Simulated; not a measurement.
# H_i (antibonding, by C) (0) in a 54-atom cell of SiC (F-43m)

Aim: the structure, spin and electronic states of H_i (antibonding, by C) in SiC (F-43m) with charge 0. The model is a cell of 54 host atoms with 1 H put in.

Main program and level: unnamed code; plane-wave PAW DFT, r2SCAN; relaxation and single points of a defect supercell.

**1. The structure**

The cell holds 55 atoms: 27 Si, 27 C and 1 H. Cell: a = 9.242 Å, b = 9.242 Å, c = 9.242 Å, α = 60.0°, β = 60.0°, γ = 60.0°. It derives from SiC (space group F-43m). Nearest the centre at fractional (0.465, 0.465, 0.271): H55 at 0.00 Å, C28 at 1.10 Å, Si33 at 1.84 Å, Si45 at 1.84 Å, Si27 at 1.84 Å, C44 at 2.27 Å, C32 at 2.27 Å, C26 at 2.27 Å.

Coordinates:

```xyz
55
Lattice="0.0000 6.5348 6.5348 6.5348 0.0000 6.5348 6.5348 6.5348 0.0000" Properties=species:S:1:pos:R:3 pbc="T T T"
Si    0.0000    0.0000    0.0000
C     1.0891    1.0891    1.0891
Si    2.1783    2.1783    0.0000
C     3.2674    3.2674    1.0891
Si    4.3566    4.3566    0.0000
C     5.4457    5.4457    1.0891
Si    2.1783    0.0000    2.1783
C     3.2674    1.0891    3.2674
Si    4.3566    2.1783    2.1783
C     5.4457    3.2674    3.2674
Si    6.5348    4.3566    2.1783
C     7.6240    5.4457    3.2674
Si    4.3566    0.0000    4.3566
C     5.4457    1.0891    5.4457
Si    6.5348    2.1783    4.3566
C     7.6240    3.2674    5.4457
Si    8.7131    4.3566    4.3566
C     9.8023    5.4457    5.4457
Si    0.0000    2.1783    2.1783
C     1.0891    3.2674    3.2674
Si    2.1783    4.3566    2.1783
C     3.2674    5.4457    3.2674
Si    4.3566    6.5348    2.1783
C     5.4457    7.6240    3.2674
Si    2.1783    2.1783    4.3566
C     3.2674    3.2674    5.4457
Si    4.3566    4.3566    4.3566
C     5.4457    5.4457    5.4457
Si    6.5348    6.5348    4.3566
C     7.6240    7.6240    5.4457
Si    4.3566    2.1783    6.5348
C     5.4457    3.2674    7.6240
Si    6.5348    4.3566    6.5348
C     7.6240    5.4457    7.6240
Si    8.7131    6.5348    6.5348
C     9.8023    7.6240    7.6240
Si    0.0000    4.3566    4.3566
C     1.0891    5.4457    5.4457
Si    2.1783    6.5348    4.3566
C     3.2674    7.6240    5.4457
Si    4.3566    8.7131    4.3566
C     5.4457    9.8023    5.4457
Si    2.1783    4.3566    6.5348
C     3.2674    5.4457    7.6240
Si    4.3566    6.5348    6.5348
C     5.4457    7.6240    7.6240
Si    6.5348    8.7131    6.5348
C     7.6240    9.8023    7.6240
Si    4.3566    4.3566    8.7131
C     5.4457    5.4457    9.8023
Si    6.5348    6.5348    8.7131
C     7.6240    7.6240    9.8023
Si    8.7131    8.7131    8.7131
C     9.8023    9.8023    9.8023
H     4.8107    4.8107    6.0807
```

Known beforehand: the electronic dielectric constant, 7.01, and the static one, 10.34, computed on the host (DFPT, PBEsol, on the LDA cell), and a cell off the functional's own equilibrium shifts the ionic part.

The cell's shortest repeat is 9.2 Å.

The run is spin-polarised, with the moment locked to 1 μB.

**2. Geometry, r2SCAN**

Each atom starts 0.05 Å or so off its site in a random direction: a symmetric start keeps its symmetry, and would miss off-centre moves and Jahn–Teller distortions. Forces are taken on a 2×2×2 shifted mesh. The electron count is odd, so at least one spin is unpaired; this run locks the moment at 1 μB.

Contents of q0_M1.relax/input.yaml:

```yaml
crystal:
  lattice:
    - [0.0, 2.17828075, 2.17828075]
    - [2.17828075, 0.0, 2.17828075]
    - [2.17828075, 2.17828075, 0.0]
  atoms:
    - { symbol: Si, position: [0.0, 0.0, 0.0] }
    - { symbol: C, position: [0.25, 0.25, 0.25] }
  supercell: [3, 3, 3]
  defects:
    - { interstitial: { symbol: H, position: [0.465256, 0.465256, 0.2709] } }
basis:
  ecutwfc: 500
  xc_grid: 2
hamiltonian:
  xc: r2scan
kpoints:
  mp_grid: { grid: [2, 2, 2], shift: [0.5, 0.5, 0.5] }
magnetization:
  spin_polarized: true
  initial_magnetization: 1
  spin_locking: { lock_magnetization: hard }
scf:
  occupations: { method: fixed }
  max_iter: 100
output:
  forces: true
  charged_corrections: { epsilon: 7.01, static_epsilon: 10.34 }
relax:
  f_tol: 0.02
  max_steps: 80
  random_displacement: { amplitude: 0.05, seed: 9821 }
checkpoint:
  write: "../q0_M1.relax.run"
  compress: false
  write_wavefunctions: true
  write_every: 100000
```

On the command line:

```sh
dft run input.yaml --threads 4 --pin off --max-ram 7536MiB --backend cpu --events-out ev --progress --plain --runs-dir out
```

Numbers of over 12 decimals in the logs are rounded to 6 here.

The program printed:

```text
[... repeated set-up lines and file paths are left out, and long positions are rounded to six places ...]
Warning: This run holds its total moment fixed (magnetization.spin_locking.lock_magnetization: hard) and mixes its density by anderson or broyden (scf.mixing.algorithm, typed or taken by auto). [...]
Engine: dft, x86_64-unknown-linux-gnu
Pseudopotentials: kind: paw
Pseudopotential: Si, paw, valence charge 4, recommended cutoff 500 eV (meta_gga), Si.paw
Pseudopotential: C, paw, valence charge 4, recommended cutoff 500 eV (meta_gga), C.paw
Pseudopotential: H, paw, valence charge 1, recommended cutoff 500 eV (meta_gga), H.paw
Functional definition: r2SCAN
  parameter k0 = 0.174
  parameter k1 = 0.065
  parameter a1 = 4.9479
  exchange = r2scan_x(k0 = k0, k1 = k1, a1 = a1)
  correlation = r2scan_c
Crystal: 55 atoms, lattice volume = 558.130 Å³
Basis set: ecut = 500 eV, 14163 PW (Γ), exchange–correlation on 144×144×144 points (8 copies of the dense FFT grid, shifted against one another)
Bands: 164, of which v1, the nominal top of the filled ones, is band 109 counted from 1 (108 counted from 0)
Symmetry: 1 space group operations
k-points: 4 of 8 (time reversal used)
Non-local potential: Si, projectors of the file, l = 0: 2, l = 1: 2, l = 2: 2
Non-local potential: C, projectors of the file, l = 0: 2, l = 1: 2, l = 2: 1
Non-local potential: H, projectors of the file, l = 0: 2, l = 1: 1
PAW form: soft (Blöchl's): semilocal exchange-correlation on the pseudo side does not see the compensation charge
PAW frozen core: Si, regenerated for the run's functional (the file was generated under x = pbe(κ = 0.804, μ = 0.219515), c = pbe(β = 0.066725))
PAW frozen core: C, regenerated for the run's functional (the file was generated under x = pbe(κ = 0.804, μ = 0.219515), c = pbe(β = 0.066725))
PAW one-centre angular grid: Si, 302 points (default); XC on 160 Gauss nodes
PAW one-centre angular grid: C, 302 points (default); XC on 239 of its mesh's 2573 points in the sphere
PAW one-centre angular grid: H, 302 points (default); XC on 160 Gauss nodes
Initial density: superposition of atomic densities (chi_scale 0.1, normalization cell)
Starting moments: Σ|m| = 1 μB on 55 of 55 sites
Initial wavefunctions: pseudopotential atomic-orbital guess
Functional: x = r2scan, c = r2scan; τ floored in thin density (d = 2e-4 eV/Å³)
SCF iter   1: F=—  HF=-24112.207663 eV  |F-HF|=—  |Δ(HF+E_count)|=         —  Δρ=7.34e-2 (↑7.22e-2 ↓7.34e-2)  dr2=1.47e2  dr2_τ=4.00e0  dr2_m=4.41e-3  M=1.000 μB ∫|m|=1.000 μB  β_m=1.20  ethr=3.10e-3  ⟨swp⟩=5.0  Hψ=4550  notcnv=0  defer=424
preconditioner: auto → Resta (q_TF=auto, 2.331 Å⁻¹)  ε∞=3.8  [insulator: Δε(μ)=0.032 eV  Ē_g=13.736 eV  n_scr=112 (ndim 8)  ℏωp=23.2 eV  f_vac=0.000  ε∞_Penn≈3.8]
spin=Collinear: Resta preconditioning applied to the charge; magnetization (m = ρ↑ − ρ↓) channel mixes plain (no charge-response kernel on spin).
SCF iter   2: F=—  HF=-24084.916475 eV  |F-HF|=—  |Δ(HF+E_count)|=    2.73e1  Δρ=4.23e-2 (↑4.22e-2 ↓4.23e-2)  dr2=4.83e1  dr2_τ=3.31e-1  dr2_m=1.06e-4  M=1.000 μB ∫|m|=1.017 μB  β_m=1.20  ethr=3.10e-3  ⟨swp⟩=3.0  Hψ=2313  notcnv=0  defer=424  κ⁻¹=1.0e0(r=1)
SCF iter   3: F=—  HF=-24075.678960 eV  |F-HF|=—  |Δ(HF+E_count)|=    9.24e0  Δρ=1.58e-2 (↑1.58e-2 ↓1.58e-2)  dr2=4.08e0  dr2_τ=1.67e-2  dr2_m=5.98e-5  M=1.000 μB ∫|m|=1.049 μB  β_m=1.20  ethr=3.10e-3  ⟨swp⟩=3.0  Hψ=2085  notcnv=0  defer=421  κ⁻¹=7.5e-2(r=2)
SCF iter   4: F=—  HF=-24076.034260 eV  |F-HF|=—  |Δ(HF+E_count)|=   3.55e-1  Δρ=1.05e-2 (↑1.05e-2 ↓1.05e-2)  dr2=1.39e0  dr2_τ=7.93e-3  dr2_m=1.71e-5  M=1.000 μB ∫|m|=1.046 μB  β_m=1.20  ethr=1.88e-3  ⟨swp⟩=2.9  Hψ=2078  notcnv=0  defer=423  κ⁻¹=3.1e-3(r=3)
SCF iter   5: F=—  HF=-24076.284602 eV  |F-HF|=—  |Δ(HF+E_count)|=   2.50e-1  Δρ=1.14e-3 (↑1.14e-3 ↓1.13e-3)  dr2=2.07e-2  dr2_τ=4.09e-4  dr2_m=5.97e-5  M=1.000 μB ∫|m|=1.034 μB  β_m=1.20  ethr=6.42e-4  ⟨swp⟩=3.0  Hψ=1810  notcnv=0  defer=424  κ⁻¹=5.0e-5(r=4)
SCF iter   6: F=—  HF=-24076.282062 eV  |F-HF|=—  |Δ(HF+E_count)|=   2.54e-3  Δρ=6.46e-4 (↑6.35e-4 ↓6.46e-4)  dr2=6.98e-3  dr2_τ=7.34e-5  dr2_m=1.02e-5  M=1.000 μB ∫|m|=1.037 μB  β_m=1.20  ethr=9.54e-6  ⟨swp⟩=2.0  Hψ=1806  notcnv=0  defer=428  κ⁻¹=3.5e-5(r=5)
SCF iter   7: F=—  HF=-24076.282039 eV  |F-HF|=—  |Δ(HF+E_count)|=   2.32e-5  Δρ=2.72e-4 (↑2.68e-4 ↓2.72e-4)  dr2=1.10e-3  dr2_τ=1.02e-5  dr2_m=4.42e-6  M=1.000 μB ∫|m|=1.038 μB  β_m=1.20  ethr=3.21e-6  ⟨swp⟩=2.0  Hψ=2196  notcnv=0  defer=428  κ⁻¹=3.0e-6(r=6)
SCF iter   8: F=—  HF=-24076.282253 eV  |F-HF|=—  |Δ(HF+E_count)|=   2.14e-4  Δρ=1.55e-4 (↑1.51e-4 ↓1.55e-4)  dr2=3.61e-4  dr2_τ=2.38e-6  dr2_m=1.70e-6  M=1.000 μB ∫|m|=1.037 μB  β_m=1.20  ethr=5.08e-7  ⟨swp⟩=2.0  Hψ=1470  notcnv=0  defer=428  κ⁻¹=2.0e-6(r=7)
SCF iter   9: F=—  HF=-24076.282429 eV  |F-HF|=—  |Δ(HF+E_count)|=   1.76e-4  Δρ=3.08e-5 (↑2.66e-5 ↓3.08e-5)  dr2=1.59e-5  dr2_τ=7.73e-8  dr2_m=3.46e-7  M=1.000 μB ∫|m|=1.037 μB  β_m=1.20  ethr=1.67e-7  ⟨swp⟩=2.0  Hψ=1734  notcnv=0  defer=428  κ⁻¹=1.6e-7(r=8)
SCF iter  10: F=—  HF=-24076.282426 eV  |F-HF|=—  |Δ(HF+E_count)|=   2.52e-6  Δρ=1.70e-5 (↑1.63e-5 ↓1.70e-5)  dr2=4.61e-6  dr2_τ=2.63e-8  dr2_m=5.61e-8  M=1.000 μB ∫|m|=1.037 μB  β_m=1.20  ethr=4.61e-9  ⟨swp⟩=4.0  Hψ=3502  notcnv=0  κ⁻¹=9.5e-8(r=8)
SCF iter  11: F=-24076.282419 eV  HF=-24076.282420 eV  |F-HF|=7.69e-7  |Δ(HF+E_count)|=   5.99e-6  Δρ=7.94e-6 (↑7.89e-6 ↓7.94e-6)  dr2=1.05e-6  dr2_τ=6.52e-9  dr2_m=1.09e-8  M=1.000 μB ∫|m|=1.037 μB  ethr=2.13e-9  ⟨swp⟩=3.6  Hψ=3168  notcnv=0
SCF 1 converged in 11 iterations: F = -24076.282419 eV  dr2 = 1.05e-6
  greatest PAW one-centre occupation: 0.682 electrons in one spin orbital (limit 2), on the C atom at site 27 (counted from 0), in its partial waves of l = 0
relax step   1: F+E_penalty+E_count = -24076.28241946 eV  Δ(F+E_penalty+E_count) = +0.000e0 eV  max|allowed force component| = 4.209e0 eV/Å  Δτ_max = 0.0000 Å  (11 SCF iters, dr2 threshold 1.00e-5 eV, accepted)
[... the SCF cycles and remarks between the steps are left out from here to the last step ...]
relax step   2: F+E_penalty+E_count = -24078.32415525 eV  Δ(F+E_penalty+E_count) = -2.042e0 eV  max|allowed force component| = 1.679e0 eV/Å  Δτ_max = 0.1102 Å  (8 SCF iters, dr2 threshold 1.00e-4 eV, accepted)
relax step   3: F+E_penalty+E_count = -24078.82778598 eV  Δ(F+E_penalty+E_count) = -5.036e-1 eV  max|allowed force component| = 6.330e-1 eV/Å  Δτ_max = 0.2000 Å  (6 SCF iters, dr2 threshold 1.00e-4 eV, accepted)
relax step   4: F+E_penalty+E_count = -24078.85615376 eV  Δ(F+E_penalty+E_count) = -2.837e-2 eV  max|allowed force component| = 1.867e-1 eV/Å  Δτ_max = 0.0665 Å  (6 SCF iters, dr2 threshold 5.69e-5 eV, accepted)
relax step   5: F+E_penalty+E_count = -24078.86316980 eV  Δ(F+E_penalty+E_count) = -7.016e-3 eV  max|allowed force component| = 1.283e-1 eV/Å  Δτ_max = 0.0228 Å  (6 SCF iters, dr2 threshold 3.03e-6 eV, accepted)
relax step   6: F+E_penalty+E_count = -24078.86661146 eV  Δ(F+E_penalty+E_count) = -3.442e-3 eV  max|allowed force component| = 8.807e-2 eV/Å  Δτ_max = 0.0416 Å  (6 SCF iters, dr2 threshold 1.43e-6 eV, accepted)
relax step   7: F+E_penalty+E_count = -24078.86915356 eV  Δ(F+E_penalty+E_count) = -2.542e-3 eV  max|allowed force component| = 9.263e-2 eV/Å  Δτ_max = 0.1069 Å  (7 SCF iters, dr2 threshold 3.66e-6 eV, accepted)
relax step   8: F+E_penalty+E_count = -24078.87001910 eV  Δ(F+E_penalty+E_count) = -8.655e-4 eV  max|allowed force component| = 1.218e-2 eV/Å  Δτ_max = 0.0179 Å  (6 SCF iters, dr2 threshold 4.05e-6 eV, accepted)
iter 1 solved again at ethr=9.18e-11 eV; its pass at ethr=3.10e-3 eV (dr2=1.99e-7 eV) is discarded
SCF iter   1: F=—  HF=-24078.870019 eV  |F-HF|=—  |Δ(HF+E_count)|=         —  Δρ=3.33e-6 (↑3.32e-6 ↓3.33e-6)  dr2=1.99e-7  dr2_τ=1.08e-9  dr2_m=2.23e-9  M=1.000 μB ∫|m|=1.039 μB  β_m=1.20  ethr=9.18e-11  ⟨swp⟩=1.0  Hψ=3088  notcnv=0  defer=426
SCF iter   2: F=—  HF=-24078.870019 eV  |F-HF|=—  |Δ(HF+E_count)|=   2.35e-8  Δρ=2.39e-6 (↑2.39e-6 ↓2.39e-6)  dr2=1.02e-7  dr2_τ=5.19e-10  dr2_m=1.43e-10  M=1.000 μB ∫|m|=1.039 μB  β_m=1.20  ethr=9.18e-11  ⟨swp⟩=2.0  Hψ=1007  notcnv=0  defer=426  κ⁻¹=1.0e0(r=1)
SCF iter   3: F=—  HF=-24078.870019 eV  |F-HF|=—  |Δ(HF+E_count)|=   3.13e-8  Δρ=8.70e-7 (↑8.47e-7 ↓8.70e-7)  dr2=1.28e-8  dr2_τ=1.27e-10  dr2_m=2.23e-10  M=1.000 μB ∫|m|=1.039 μB  β_m=1.20  ethr=4.61e-11  ⟨swp⟩=3.2  Hψ=3082  notcnv=0  κ⁻¹=3.5e-2(r=2)
SCF iter   4: F=-24078.870019 eV  HF=-24078.870019 eV  |F-HF|=3.53e-10  |Δ(HF+E_count)|=   7.65e-9  Δρ=3.47e-7 (↑3.39e-7 ↓3.47e-7)  dr2=2.53e-9  dr2_τ=1.37e-11  dr2_m=4.36e-11  M=1.000 μB ∫|m|=1.039 μB  ethr=5.90e-12  ⟨swp⟩=3.0  Hψ=2535  notcnv=0
SCF 9 converged in 4 iterations: F = -24078.870019 eV  dr2 = 2.53e-9
relax step   9: F+E_penalty+E_count = -24078.87001915 eV  Δ(F+E_penalty+E_count) = -5.112e-8 eV  max|allowed force component| = 1.204e-2 eV/Å  Δτ_max = 0.0000 Å  (4 SCF iters, accepted)
NSCF: frozen V_eff on 4 k-points
the band table was solved once a step of the walk had ended and its energy, with any forces and stress, was formed, with the checks that follow a solve (7318 applications of the Hamiltonian). They found nothing against the state; [...]
iter 1 solved again at ethr=1.16e-12 eV; its pass at ethr=3.10e-3 eV (dr2=2.51e-9 eV) is discarded
SCF iter   1: F=—  HF=-24078.870019 eV  |F-HF|=—  |Δ(HF+E_count)|=         —  Δρ=3.48e-7 (↑3.39e-7 ↓3.48e-7)  dr2=2.52e-9  dr2_τ=1.37e-11  dr2_m=4.25e-11  M=1.000 μB ∫|m|=1.039 μB  β_m=1.20  ethr=1.16e-12  ⟨swp⟩=2.0  Hψ=4361  notcnv=0
SCF iter   2: F=-24078.870019 eV  HF=-24078.870019 eV  |F-HF|=3.17e-10  |Δ(HF+E_count)|=  3.89e-10  Δρ=2.50e-7 (↑2.45e-7 ↓2.50e-7)  dr2=1.37e-9  dr2_τ=4.96e-12  dr2_m=1.47e-12  M=1.000 μB ∫|m|=1.039 μB  ethr=1.16e-12  ⟨swp⟩=2.0  Hψ=2008  notcnv=0
SCF 10 converged in 2 iterations: F = -24078.870019 eV  dr2 = 1.37e-9
NSCF: frozen V_eff on 4 k-points
the band table was solved once a step of the walk had ended and its energy, with any forces and stress, was formed, with the checks that follow a solve (4696 applications of the Hamiltonian). They found nothing against the state; [...]
SCF converged after 2 iterations
Stability not checked: this state was not tested for a lower state beside it, because the mixer in use, unlike msr1, does not test its closes by its own steps (another_mixer; see scf.mixing.algorithm and scf.lower_state_search)
Magnetization: 1.0000 μB (109.0000 up, 108.0000 down)
Absolute magnetization: 1.0434 μB (∫|ρ↑−ρ↓|, with the PAW one-centre terms)
Spin contamination: 0.0009 ħ² per cell (⟨S²⟩ above its minimum at these occupations)
Per-site moments (μB) at R_I (Å): [(0.00366609, 0.777338), (-0.00040917, 0.776463), (0.00536894, 0.774885), [... 52 left out ...]
Free energy (F): -24078.870019 eV
Harris-Foulkes:  -24078.870019 eV  (|F-HF|=3.17e-10)
Internal energy: -24078.870019 eV  (E = F + TS)
E sigma→0 (E₀):  -24078.870019 eV
Fermi energy:    11.736227 (↑ 11.940907, ↓ 9.291776) eV
--- Per-component energies (eV) ---
  E_band       = 691.745329
  E_kinetic    = 3691.809344
  E_local      = -2800.451676  (includes V_loc(G=0)·N_el)
  E_nonlocal   = 1361.594369
  E_hartree    = 876.661726
  E_xc         = -2747.093271
  E_vxc        = -3218.741674  (∫ρ·V_xc dr)
  E_paw        = -16748.246445  (= ΣΔE_a)
  E_vpaw       = -247.337158  (= ΣTr[D̂ρ^β])
  E_aug_tail   = -0.000225  (compensation charges beyond the density's cutoff)
  E_vtau       = 151.548796  (kinetic-family band-sum trace: ∫τ·v_τ [+ j·A + Jᵃ·Aᵃ] dr)
  E_ewald      = -7710.411260
  E_core_change = -2.732581  (= ΣΔE_core)
  E_smearing   = -0.000000  (= −TS)
  E_closure    = -0.000000  (closes the sum)
  Σ components = -24078.870019   (vs F -24078.870019, Δ=0.00e0)
--- Forces (eV/Å), atoms counted from 1 ---
  atom   1  Si     0.00106149     0.00099005    -0.00139426
  atom   2  C     -0.00170585    -0.00154409     0.00049706
  [... 23 atoms left out ...]
  atom  26  C      0.00121843     0.00160458     0.00110158
  atom  27  Si     0.00291969     0.00151439     0.00096037
  atom  28  C     -0.00181349    -0.00140646     0.01203484
  [... 2 atoms left out ...]
  atom  31  Si    -0.00231644    -0.00230881    -0.00072125
  atom  32  C     -0.00060209     0.00440296    -0.00160710
  atom  33  Si     0.00049660     0.00045779    -0.00247000
  [... 10 atoms left out ...]
  atom  44  C      0.00299679    -0.00063912    -0.00143663
  atom  45  Si     0.00124025    -0.00025573    -0.00116892
  [... 3 atoms left out ...]
  atom  49  Si    -0.00042084    -0.00078565     0.00176706
  [... 5 atoms left out ...]
  atom  55  H      0.00344389     0.00307072    -0.00867606
  max |Σ_I F_I| component: 3.21e-3 eV/Å
--- Band table (eV; the first three rows and the last of 8) ---
  k-point 0 ↑: bands = ["-6.9115", "-5.9296", "-5.3472", "-4.9278", [... 156 left out ...] "18.3331", "18.3495", "18.3585", "18.6104"]
  k-point 1 ↑: bands = ["-6.6780", "-6.0754", "-5.7094", "-5.3981", [... 156 left out ...] "17.9793", "17.9851", "18.1675", "18.3129"]
  [... further k-points left out ...]
--- Relaxed structure (9 steps of the walk, 9 accepted, 0 SCFs on fresh bases) ---
  F+E_penalty+E_count = -24078.87001915 eV   max|allowed force component| = 1.204e-2 eV/Å
  atoms:
    - { symbol: Si, position: [-0.000745, -0.000501, 8.81979350148039e-5] }
    - { symbol: C, position: [0.082920, 0.083177, 0.082860] }
    [... 23 atoms left out ...]
    - { symbol: C, position: [0.416313, 0.416560, 0.082802] }
    - { symbol: Si, position: [0.329679, 0.329917, 0.331611] }
    - { symbol: C, position: [0.416184, 0.416443, 0.411204] }
    [... 2 atoms left out ...]
    - { symbol: Si, position: [0.331239, 0.666995, 0.000218] }
    - { symbol: C, position: [0.414076, 0.750894, 0.084623] }
    - { symbol: Si, position: [0.319547, 0.683713, 0.333884] }
    [... 10 atoms left out ...]
    - { symbol: C, position: [0.750635, 0.414329, 0.084634] }
    - { symbol: Si, position: [0.683466, 0.319788, 0.333893] }
    [... 3 atoms left out ...]
    - { symbol: Si, position: [0.665907, 0.666157, 0.001326] }
    [... 5 atoms left out ...]
    - { symbol: H, position: [0.492691, 0.492912, 0.278261] }
```

It took 5.7 min on 4 threads of Intel Xeon Platinum 8375C at 2.90GHz (Ice Lake), shared host; peak memory 3.4 GiB.

Step by step:

```csv
step,energy less that of the first step (eV),largest force component (eV/Å)
1,0.0000,4.2094
2,-2.0417,1.6794
3,-2.5454,0.6330
4,-2.5737,0.1867
5,-2.5808,0.1283
6,-2.5842,0.0881
7,-2.5867,0.0926
8,-2.5876,0.0122
9,-2.5876,0.0120
```

The atoms that moved most (Å, from the sites as typed, ahead of the random displacement, the mean shift of all atoms taken out):

```csv
atom,dx,dy,dz,length
H55,0.227,0.227,0.361,0.483
Si45,-0.087,0.113,0.023,0.144
Si33,0.113,-0.087,0.023,0.144
Si27,-0.036,-0.035,-0.045,0.067
C28,-0.039,-0.039,-0.003,0.055
C16,0.020,-0.027,-0.033,0.047
C40,-0.027,0.020,-0.033,0.047
Si39,-0.020,-0.008,-0.020,0.029
```

The largest force component ends at 0.0120 eV/Å, within the tolerance of 0.02 eV/Å. The energy fell by 2.59 eV, counted from the randomly displaced start.

Neighbours of H55 at the end:

```csv
atom,distance (Å)
C28,1.128
Si45,1.788
Si33,1.788
C44,2.171
C32,2.172
Si27,2.359
Si49,2.459
C26,2.703
```

(Continued in part 2 of 2.)

[Logs are printed without paths, hosts, clocks, repeated set-up lines and the standing remarks that a program may print on its own settings, such as how far it seeks lower states.]

[Hosts, paths, dates, database ids (printed as entryN), source tags and the programs' standing remarks are cut or masked in the printed files.]

[A defect's name tells the site on which it was built; relaxed atoms can leave that site.]

[For some hosts the program warned that the k-mesh of the response run may be too coarse for force constants and the static dielectric constant; such warnings are not shown here.]
